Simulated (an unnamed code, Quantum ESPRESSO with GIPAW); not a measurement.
# Working through the 13C shielding tensor of KCSeN

A GIPAW calculation (PBEsol, plane-wave PAW, Quantum ESPRESSO with GIPAW in a patched development version; no macroscopic shape term) gives this shielding tensor, in ppm and Cartesian axes, for one C site of KCSeN (atom 13; CNSe; site symmetry 1):

```
    -62.41      -94.60      -79.51
    -94.59       81.71      160.94
    -79.45      160.98       26.92
```

The cell is the P2_1/c form of a database entry, atoms relaxed, static and at 0 K.

Reference lines, from the same functional and files: 13C: δ = (162.2 − σ), zero at TMS, fitted to 6 measured values, from C, KHCO3, Li2CO3, MgCO3, Na2CO3 and SiC, with a scatter of 0.77 ppm r.m.s., on σ without the shape term. Kinds of site that fitted badly were split off after the misses were seen, so the scatter is that of the points kept.

**Task.** Find the isotropic shielding, the principal values, span and skew, and the reduced anisotropy and asymmetry, and turn them into shifts.

1. The isotropic value is a third of the trace: (-62.41 + 81.71 + 26.92) / 3 = 15.4 ppm.

2. Line positions depend to first order on the symmetric part alone, (σ + σᵀ)/2, which here differs from the tensor by rounding at most. Less the isotropic value it is

```
    -77.82      -94.60      -79.48
    -94.60       66.30      160.96
    -79.48      160.96       11.51
```

3. For this traceless matrix D, let p = tr(D²)/6 = 15488 and q = det(D)/2 = 1927570. With φ = arccos(q / p^(3/2)) / 3 = 0.07°, the eigenvalues are 2√p cos(φ + 120°·m): 248.9, -124.2 and -124.7. So σ11 = -109.3, σ22 = -108.8 and σ33 = 264.3 ppm.

4. Span Ω = σ33 − σ11 = 373.6 ppm. Skew κ = 3(σ_iso − σ22)/Ω = 1.00.

5. In the Haeberlen order, zz is the value farthest from σ_iso (264.3), yy the nearest (-108.8). The reduced anisotropy is σ_zz − σ_iso = 248.9 ppm and η = (σ_yy − σ_xx)/(σ_zz − σ_iso) = 0.00.

6. On the shift scale δ = (162.2 − σ): δ_iso = 146.8 ppm, δ11 = 271.6, δ22 = 271.0, δ33 = -102.1 ppm. From the shielding alone, a static powder pattern of a rigid site has its edges at δ11 and δ33 and its peak at δ22. The line's scatter, 0.77 ppm, is the least error to expect on δ_iso.

Measured cost of this study's runs, whether or not they are used above (PBEsol, KCSeN, 16 atoms, k-mesh 4×3×2, cutoff 65 Ry), all on 8 MPI ranks of Arm Neoverse V2, shared host:

| program | run | wall time |
| --- | --- | --- |
| Quantum ESPRESSO's pw.x | SCF | 82 s |
| Quantum ESPRESSO's gipaw.x | NMR shieldings | 21 min |

Each time is that of one step. Some steps read the files of earlier runs, which need not all be listed here.

[Banner, clock, file and message-heading lines were taken out of the pw.x and gipaw.x logs.]

[Logs are printed without paths, hosts, clocks, repeated set-up lines and the standing remarks that a program may print on its own settings, such as how far it seeks lower states.]

[Hosts, paths, dates, database ids (printed as entryN), source tags and the programs' standing remarks are cut or masked in the printed files.]

[This study's Quantum ESPRESSO runs used a patched development version (8.0dev).]
